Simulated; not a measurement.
## Sensitivity of the G0W0 gap of AgSbO3 (Fd-3m)

A base run on AgSbO3 (Fd-3m), then changed inputs.

Method: G0W0 on LDA, plane waves, PAW.

In doubt: one-shot GW on d or f shells is unsure, so the values of those runs are not to be relied on.

### Step 1. Set-up

Symmetry: Fd-3m, No. 227, cubic system. The conventional cell has a = 10.244 Å, b = 10.244 Å, c = 10.244 Å, α = 90.00°, β = 90.00°, γ = 90.00°. Nearest to Ag lie 6 O at 2.56 Å. Sb has 6 O at 1.96 Å nearest. O has 2 Sb at 1.96 Å and 2 Ag at 2.56 Å nearest. Farther neighbours and most contacts between anions are not listed.

The cell and positions come from the Crystallography Open Database and are kept as given unless a step says otherwise. Spin-orbit coupling is left out unless a step names it. The default PAW set here is soft_2. Its files were made with PBE.

### Step 2. The base run: 2×2×2 mesh, 420 empty bands, screening to 78 eV

Now the one-shot GW correction: screening in the RPA, then the self-energy of the levels asked for.

input.yaml reads:

```yaml
crystal:
  lattice:
    - [0.0, 5.12212, 5.12212]
    - [5.12212, 0.0, 5.12212]
    - [5.12212, 5.12212, 0.0]
  atoms:
    - { symbol: Ag, position: [0.125, 0.125, 0.125] }
    - { symbol: Ag, position: [0.625, 0.125, 0.125] }
    - { symbol: Ag, position: [0.125, 0.125, 0.625] }
    - { symbol: Ag, position: [0.125, 0.625, 0.125] }
    - { symbol: Sb, position: [0.625, 0.625, 0.625] }
    - { symbol: Sb, position: [0.125, 0.625, 0.625] }
    - { symbol: Sb, position: [0.625, 0.625, 0.125] }
    - { symbol: Sb, position: [0.625, 0.125, 0.625] }
    - { symbol: O, position: [0.551006, 0.948994, 0.948994] }
    - { symbol: O, position: [0.698994, 0.301006, 0.698994] }
    - { symbol: O, position: [0.948994, 0.551006, 0.551006] }
    - { symbol: O, position: [0.301006, 0.698994, 0.301006] }
    - { symbol: O, position: [0.948994, 0.551006, 0.948994] }
    - { symbol: O, position: [0.698994, 0.698994, 0.301006] }
    - { symbol: O, position: [0.551006, 0.948994, 0.551006] }
    - { symbol: O, position: [0.301006, 0.301006, 0.698994] }
    - { symbol: O, position: [0.698994, 0.301006, 0.301006] }
    - { symbol: O, position: [0.948994, 0.948994, 0.551006] }
    - { symbol: O, position: [0.301006, 0.698994, 0.698994] }
    - { symbol: O, position: [0.551006, 0.551006, 0.948994] }
kpoints:
  mp_grid: { grid: [2, 2, 2] }
hamiltonian:
  xc: lda
scf:
  occupations: { method: fixed }
gw:
  n_empty_bands: 420
  ecut_chi: 78
  qp_bands: [v4, c4]
  qp_kpoints: band_edges
  screening: { model: contour_deformation }
```

Command:

```sh
$ dft run input.yaml --threads 24 --pin off --max-ram 82944MiB --backend cuda --events-out ev --progress --plain --runs-dir out --devices 1 --max-vram 78GiB
```

Numbers of over 12 decimals in the logs are rounded to 6 here.

The log of the run:

```text
GPUs: using 1 of 1 available (devices: 1).
Engine: dft, aarch64-unknown-linux-gnu
Pseudopotentials: kind: paw
Pseudopotential: Ag, paw, valence charge 19, recommended cutoff 420 eV (normal), Ag.paw
Pseudopotential: Sb, paw, valence charge 15, recommended cutoff 420 eV (normal), Sb.paw
Pseudopotential: O, paw, valence charge 6, recommended cutoff 420 eV (normal), O.paw
Functional definition: SPW92
  exchange = slater_x
  correlation = pw_c
[...]
Crystal: 20 atoms, lattice volume = 268.769 Å³
Basis set: ecut = 420 eV, 5209 PW (Γ)
Bands: 125, of which v1, the nominal top of the filled ones, is band 104 counted from 1 (103 counted from 0)
Symmetry: 48 space group operations
Space group: Fd-3m (ITA 227), of the structure as read, at distance tolerance 6.5e-5 Å
k-points: 3 of 8
Non-local potential: Ag, projectors of the file, l = 0: 3, l = 1: 2, l = 2: 2, l = 3: 1
Non-local potential: Sb, projectors of the file, l = 0: 2, l = 1: 2, l = 2: 2, l = 3: 2
Non-local potential: O, projectors of the file, l = 0: 2, l = 1: 2, l = 2: 1
PAW form: soft (Blöchl's): semilocal exchange-correlation on the pseudo side does not see the compensation charge
PAW frozen core: Ag, regenerated for the run's functional, and the local potential with it (the file was generated under x = pbe(κ = 0.804, μ = 0.219515), c = pbe(β = 0.066725))
PAW frozen core: Sb, regenerated for the run's functional, and the local potential with it (the file was generated under x = pbe(κ = 0.804, μ = 0.219515), c = pbe(β = 0.066725))
PAW frozen core: O, regenerated for the run's functional, and the local potential with it (the file was generated under x = pbe(κ = 0.804, μ = 0.219515), c = pbe(β = 0.066725))
PAW one-centre angular grid: Ag, 590 points (default); XC on 64 Gauss nodes
PAW one-centre angular grid: Sb, 590 points (default); XC on 64 Gauss nodes
PAW one-centre angular grid: O, 110 points (default); XC on 64 Gauss nodes
Initial density: superposition of atomic densities (neutral atoms: chi_scale 0, normalization atom), corrected by the library's trained network
Initial wavefunctions: pseudopotential atomic-orbital guess
[...]
Functional: x = slater, c = lda
SCF iter   1: F=—  HF=-61827.770398 eV  |F-HF|=—  |Δ(HF+E_count)|=         —  Δρ=1.69e-2  dr2=6.41e-1  ethr=1.77e-3  ⟨swp⟩=4.0  Hψ=1318  notcnv=0  defer=57
preconditioner: auto → Resta (q_TF=auto, 2.614 Å⁻¹)  ε∞=4.0  [insulator: Δε(μ)=0.229 eV  Ē_g=17.418 eV  n_scr=64 (ndim 8)  ℏωp=30.0 eV  f_vac=0.075  ε∞_Penn≈4.0]
SCF iter   2: F=—  HF=-61827.585874 eV  |F-HF|=—  |Δ(HF+E_count)|=   1.85e-1  Δρ=4.12e-3  dr2=2.02e-2  ethr=3.08e-4  ⟨swp⟩=2.0  Hψ=593  notcnv=0  defer=57
SCF iter   3: F=—  HF=-61827.579214 eV  |F-HF|=—  |Δ(HF+E_count)|=   6.66e-3  Δρ=1.92e-3  dr2=5.02e-3  ethr=9.71e-6  ⟨swp⟩=2.0  Hψ=605  notcnv=0  defer=57
SCF iter   4: F=—  HF=-61827.577373 eV  |F-HF|=—  |Δ(HF+E_count)|=   1.84e-3  Δρ=2.94e-4  dr2=2.13e-4  ethr=2.41e-6  ⟨swp⟩=3.0  Hψ=636  notcnv=0  defer=57
SCF iter   5: F=—  HF=-61827.577335 eV  |F-HF|=—  |Δ(HF+E_count)|=   3.80e-5  Δρ=1.23e-4  dr2=3.38e-5  ethr=1.02e-7  ⟨swp⟩=2.0  Hψ=634  notcnv=0  defer=40
SCF iter   6: F=—  HF=-61827.577334 eV  |F-HF|=—  |Δ(HF+E_count)|=   1.50e-6  Δρ=3.35e-5  dr2=3.51e-6  ethr=1.62e-8  ⟨swp⟩=2.0  Hψ=634  notcnv=0  defer=40
SCF iter   7: F=—  HF=-61827.577334 eV  |F-HF|=—  |Δ(HF+E_count)|=   4.79e-7  Δρ=7.01e-6  dr2=1.61e-7  ethr=1.69e-9  ⟨swp⟩=2.0  Hψ=399  notcnv=0  defer=40
SCF iter   8: F=-61827.577334 eV  HF=-61827.577334 eV  |F-HF|=2.47e-10  |Δ(HF+E_count)|=   3.13e-8  Δρ=1.19e-6  dr2=3.58e-9  ethr=4.81e-11  ⟨swp⟩=11.3  Hψ=1479  notcnv=0
SCF 1 converged in 8 iterations: F = -61827.577334 eV  dr2 = 3.58e-9
[...]
NSCF: frozen V_eff on 3 k-points
[...]
SCF converged after 8 iterations
[...]
k-point 2: bands = ["-79.6181", "-79.6181", "-79.6180", "-79.6180", "-43.3677", "-43.3677", "-43.3645", "-43.3645", "-43.1333", "-43.1333", "-43.1325", "-43.1325", "-43.1322", "-43.1322", "-43.1314", "-43.1314", "-19.6905", "-19.6905", "-19.6252", "-19.6252", "-19.6225", "-19.6225", "-19.5570", "-19.5570", "-19.3804", "-19.3804", "-19.3642", "-19.3642", "-19.3557", "-19.3557", "-19.3504", "-19.3504", "-19.3441", "- [...]
--- G₀W₀: contour deformation, 8 samples at zero and on the imaginary axis and 2 off it, 8 q-points, 420 empty bands' worth ---
  eigenvalues of the whole cell's RPA ε∞ on this k-mesh (on a slab, of 1 + 4πα/V) = 5.1997, 5.1997, 5.1997; static W/v taken at q = 0 is 0.192320
  gw.qp_kpoints: band_edges: 3 of 3 stored k-points solved, in 1 pass; an edge of the gap read off the rows below is read off those points alone
    ik  band        ε_KS         Σx   Σc(E_QP)       V_xc       Z   E_QP_lin       E_QP  E_QP is
     0   101      9.2500   -32.4237     5.2353   -26.7111  0.7369     8.7659     8.7727  root
     0   102      9.3574   -32.0031     5.4521   -26.0744  0.7363     8.8747     8.8809  root
     0   103      9.3574   -32.0031     5.4521   -26.0744  0.7363     8.8747     8.8809  root
     0   104      9.3574   -32.0031     5.4521   -26.0744  0.7363     8.8747     8.8809  root
     0   105      9.7209   -14.6273    -3.2733   -18.9446  0.8011    10.7807    10.7649  root
     0   106     12.0854    -4.8603    -3.8230    -9.2958  0.8116    12.7048    12.6979  root
     0   107     12.2230   -13.3232    -3.7901   -18.4614  0.7903    13.6104    13.5710  root
     0   108     14.4469   -11.0926    -4.7116   -17.1663  0.7764    15.8685    15.8090  root
[...]
2   105     12.1894   -12.9705    -3.3979   -17.4508  0.7840    13.2955    13.2718  root
     2   106     12.1894   -12.9705    -3.3979   -17.4508  0.7840    13.2955    13.2718  root
     2   107     13.0422   -14.5674    -3.9633   -20.0717  0.7825    14.6420    14.5831  root
     2   108     13.0422   -14.5674    -3.9633   -20.0717  0.7825    14.6420    14.5831  root
```

Wall time 3 s (1 × NVIDIA GB200 (shared by 2 runs) with 24 threads of Arm Neoverse V2, shared host); peak memory 1.6 GiB; 6.5 s of CPU time.

This step gave:

```
bands summed                                 : 524
RPA ε∞ on this mesh (eigenvalues)            : 5.200, 5.200, 5.200
plane waves in the screening matrix          : 411
q-points in the mesh                         : 8
G0W0 gap on the mesh                         : 1.861 eV
k of the valence top                         : 0, 0, -0.5
k of the conduction bottom                   : 0, 0, 0
starting gap on the mesh                     : 0.3636 eV
Z at the valence top                         : 0.7364
Z at the conduction bottom                   : 0.8011
least direct G0W0 gap on the computed points : 1.884 eV
```

The gap on the mesh goes from 0.36 eV to 1.86 eV, a correction of +1.50 eV. Between the two edge states, bare exchange in place of the xc potential would open the gap by 10.19 eV, and correlation takes back 8.69 eV.

### Step 3. Variant: all filled levels at the zone centre

Edit input.yaml of step 2 so:

```diff
@@ -33,6 +33,6 @@
 gw:
-  n_empty_bands: 420
-  ecut_chi: 78
-  qp_bands: [v4, c4]
-  qp_kpoints: band_edges
+  n_empty_bands: 610
+  ecut_chi: 100
+  qp_bands: [lowest, c2]
+  qp_kpoints: [[0, 0, 0]]
   screening: { model: contour_deformation }
```

The log of the run:

```text
GPUs: using 1 of 1 available (devices: 1).
[...]
Crystal: 20 atoms, lattice volume = 268.769 Å³
Basis set: ecut = 420 eV, 5209 PW (Γ)
Bands: 125, of which v1, the nominal top of the filled ones, is band 104 counted from 1 (103 counted from 0)
[... 1 set-up line as in the run before ...]
[...]
k-points: 3 of 8
[...]
SCF iter   1: F=—  HF=-61827.770398 eV  |F-HF|=—  |Δ(HF+E_count)|=         —  Δρ=1.69e-2  dr2=6.41e-1  ethr=1.77e-3  ⟨swp⟩=4.0  Hψ=1318  notcnv=0  defer=57
[...]
SCF iter   8: F=-61827.577334 eV  HF=-61827.577334 eV  |F-HF|=2.47e-10  |Δ(HF+E_count)|=   3.13e-8  Δρ=1.19e-6  dr2=3.58e-9  ethr=4.81e-11  ⟨swp⟩=11.3  Hψ=1479  notcnv=0
SCF 1 converged in 8 iterations: F = -61827.577334 eV  dr2 = 3.58e-9
[...]
NSCF: frozen V_eff on 3 k-points
[...]
SCF converged after 8 iterations
[...]
0    50      0.1539   -25.9830     5.5711   -19.9281  0.7307    -0.3277    -0.3299  root
     0    51      0.1539   -25.9830     5.5711   -19.9281  0.7307    -0.3277    -0.3299  root
     0    52      2.4350   -24.3998     5.2714   -18.7177  0.7088     2.0166     2.0243  root
     0    53      2.4350   -24.3998     5.2714   -18.7177  0.7088     2.0166     2.0243  root
     0    54      2.4350   -24.3998     5.2714   -18.7177  0.7088     2.0166     2.0243  root
     0    55      3.2061   -23.5621     5.3029   -17.7848  0.7399     2.7363     2.7318  root
     0    56      3.4790   -24.3628     5.1052   -18.8545  0.7258     3.0727     3.0759  root
     0    57      3.4790   -24.3628     5.1052   -18.8545  0.7258     3.0727     3.0759  root
[...]
0    76      6.9288   -29.5904     5.0131   -23.6167  0.7906     5.8236     5.9682  root ?
[...]
0   103      9.3574   -32.0031     5.3356   -26.0744  0.7352     8.7545     8.7644  root
     0   104      9.3574   -32.0031     5.3356   -26.0744  0.7352     8.7545     8.7644  root
     0   105      9.7209   -14.6273    -3.3427   -18.9446  0.7977    10.7083    10.6955  root
     0   106     12.0854    -4.8603    -3.8706    -9.2958  0.8116    12.6561    12.6503  root
```

The job ended after 4.2 s (1 × NVIDIA GB200 (shared by 2 runs) with 24 threads; peak memory 1.9 GiB).

Absolute levels on the run's own zero. QP, by row, the first 40 of 106 rows:

| k index | band | KS (eV) | Sigma_x (eV) | Sigma_c (eV) | Vxc (eV) | Z | QP linearised (eV) | QP (eV) | source | doubts |
| --- | --- | --- | --- | --- | --- | --- | --- | --- | --- | --- |
| 0 | 1 | -79.62 | -63.96 | 18.54 | -41.76 | 0.5744 | -83.95 | -83.29 | root | z_under_floor,energies_apart,sigma_c_rises |
| 0 | 2 | -79.62 | -63.96 | 18.54 | -41.76 | 0.5744 | -83.95 | -83.29 | root | z_under_floor,energies_apart,sigma_c_rises |
| 0 | 3 | -79.62 | -63.96 | 18.54 | -41.76 | 0.5744 | -83.95 | -83.29 | root | z_under_floor,energies_apart,sigma_c_rises |
| 0 | 4 | -79.62 | -63.96 | 18.54 | -41.76 | 0.5744 | -83.95 | -83.29 | root | z_under_floor,energies_apart,sigma_c_rises |
| 0 | 5 | -43.37 | -55.24 | 14.34 | -38.55 | 0.6065 | -46.05 | -45.72 | root | energies_apart |
| 0 | 6 | -43.36 | -55.25 | 14.33 | -38.57 | 0.6081 | -46.05 | -45.72 | root | energies_apart |
| 0 | 7 | -43.36 | -55.25 | 14.33 | -38.57 | 0.6081 | -46.05 | -45.72 | root | energies_apart |
| 0 | 8 | -43.36 | -55.25 | 14.33 | -38.57 | 0.6081 | -46.05 | -45.72 | root | energies_apart |
| 0 | 9 | -43.13 | -55.46 | 14.53 | -38.61 | 0.6083 | -45.8 | -45.46 | root | energies_apart |
| 0 | 10 | -43.13 | -55.46 | 14.53 | -38.61 | 0.6083 | -45.8 | -45.46 | root | energies_apart |
| 0 | 11 | -43.13 | -55.46 | 14.53 | -38.61 | 0.6084 | -45.8 | -45.46 | root | energies_apart |
| 0 | 12 | -43.13 | -55.46 | 14.53 | -38.61 | 0.6084 | -45.8 | -45.46 | root | energies_apart |
| 0 | 13 | -43.13 | -55.46 | 14.53 | -38.61 | 0.6084 | -45.8 | -45.46 | root | energies_apart |
| 0 | 14 | -43.13 | -55.47 | 14.53 | -38.61 | 0.6083 | -45.8 | -45.46 | root | energies_apart |
| 0 | 15 | -43.13 | -55.47 | 14.53 | -38.61 | 0.6083 | -45.8 | -45.46 | root | energies_apart |
| 0 | 16 | -43.13 | -55.47 | 14.53 | -38.61 | 0.6083 | -45.8 | -45.46 | root | energies_apart |
| 0 | 17 | -19.72 | -48.24 | 8.045 | -37.49 | 0.7696 | -22.83 | -22.42 | root | energies_apart,sigma_c_rises |
| 0 | 18 | -19.72 | -48.24 | 8.045 | -37.49 | 0.7696 | -22.83 | -22.42 | root | energies_apart,sigma_c_rises |
| 0 | 19 | -19.66 | -48.37 | 7.965 | -37.67 | 0.7707 | -22.8 | -22.4 | root | energies_apart,sigma_c_rises |
| 0 | 20 | -19.66 | -48.37 | 7.965 | -37.67 | 0.7707 | -22.8 | -22.4 | root | energies_apart,sigma_c_rises |
| 0 | 21 | -19.66 | -48.37 | 7.965 | -37.67 | 0.7707 | -22.8 | -22.4 | root | energies_apart,sigma_c_rises |
| 0 | 22 | -19.52 | -48.75 | 7.424 | -38.16 | 0.7693 | -22.73 | -22.69 | root | sigma_c_rises |
| 0 | 23 | -19.52 | -48.75 | 7.424 | -38.16 | 0.7693 | -22.73 | -22.69 | root | sigma_c_rises |
| 0 | 24 | -19.52 | -48.75 | 7.424 | -38.16 | 0.7693 | -22.73 | -22.69 | root | sigma_c_rises |
| 0 | 25 | -19.4 | -48.56 | 7.592 | -38.29 | 0.7593 | -22.47 | -22.08 | root | energies_apart,sigma_c_rises |
| 0 | 26 | -19.37 | -48.64 | 7.583 | -38.36 | 0.761 | -22.46 | -22.07 | root | energies_apart,sigma_c_rises |
| 0 | 27 | -19.37 | -48.64 | 7.583 | -38.36 | 0.761 | -22.46 | -22.07 | root | energies_apart,sigma_c_rises |
| 0 | 28 | -19.37 | -48.64 | 7.583 | -38.36 | 0.761 | -22.46 | -22.07 | root | energies_apart,sigma_c_rises |
| 0 | 29 | -19.35 | -48.67 | 7.576 | -38.39 | 0.7614 | -22.45 | -22.06 | root | energies_apart,sigma_c_rises |
| 0 | 30 | -19.35 | -48.67 | 7.576 | -38.39 | 0.7614 | -22.45 | -22.06 | root | energies_apart,sigma_c_rises |
| 0 | 31 | -19.35 | -48.67 | 7.576 | -38.39 | 0.7614 | -22.45 | -22.06 | root | energies_apart,sigma_c_rises |
| 0 | 32 | -19.34 | -48.69 | 7.569 | -38.42 | 0.7625 | -22.45 | -22.05 | root | energies_apart,sigma_c_rises |
| 0 | 33 | -19.34 | -48.69 | 7.569 | -38.42 | 0.7625 | -22.45 | -22.05 | root | energies_apart,sigma_c_rises |
| 0 | 34 | -19.34 | -48.7 | 7.572 | -38.42 | 0.7623 | -22.44 | -22.05 | root | energies_apart,sigma_c_rises |
| 0 | 35 | -19.34 | -48.7 | 7.572 | -38.42 | 0.7623 | -22.44 | -22.05 | root | energies_apart,sigma_c_rises |
| 0 | 36 | -19.34 | -48.7 | 7.572 | -38.42 | 0.7623 | -22.44 | -22.05 | root | energies_apart,sigma_c_rises |
| 0 | 37 | -10.69 | -31.2 | 10.53 | -19.73 | 0.6415 | -11.63 | -11.63 | root |  |
| 0 | 38 | -8.573 | -32.55 | 9.996 | -21.45 | 0.661 | -9.74 | -9.684 | root |  |
| 0 | 39 | -8.573 | -32.55 | 9.996 | -21.45 | 0.661 | -9.74 | -9.684 | root |  |
| 0 | 40 | -8.573 | -32.55 | 9.996 | -21.45 | 0.661 | -9.74 | -9.684 | root |  |

Against the base:

| setting | base | variant |
| --- | --- | --- |
| empty bands | 420 | 610 |
| screening cutoff (eV) | 78 | 100 |
| levels asked | v4 to c4 | lowest to c2 |
| points asked | band edges | [[0, 0, 0]] |

### Step 4. What came out

```yaml
base: 1.86 eV, 3 s
all_filled_levels_at_the_zone_centre: direct gap at the listed points 1.93 eV, 4.2 s
```

**Reading.** All filled levels at the zone centre: only the listed points were computed; the least direct gap there is 1.93 eV, with empty bands, screening cutoff, levels asked and points asked changed against the base. All runs here use a coarse mesh and modest cutoffs; they test settings and are not final values. The 2×2×2 mesh is coarse for this cell (its supercell is 14 Å along the shortest edge). The RPA ε∞ on it, from the LDA start, is 5.20; such meshes misread the long-range screening, most where the gap is narrow. A d shell, filled or nearly so, lies near the gap. One-shot GW converges very slowly in bands there, not always from below, and on a semilocal start the gap tends to come out low; starts rich in exact exchange can overshoot instead. The many-body steps are scalar-relativistic: spin-orbit coupling is not in them.

[Paths, hosts, dates, memory and timing lines, banners, echoed tables and standing remarks are left out of the program output.]

[Logs are printed without paths, hosts, clocks, repeated set-up lines and the standing remarks that a program may print on its own settings, such as how far it seeks lower states.]

[Runs of the session that timed out or met a known fault of the program may be left out.]

[Cells called generated may have been cut or substituted from an entry of the Crystallography Open Database or the Materials Project.]

[Hosts, paths, dates, database ids (printed as entryN), source tags and the programs' standing remarks are cut or masked in the printed files.]
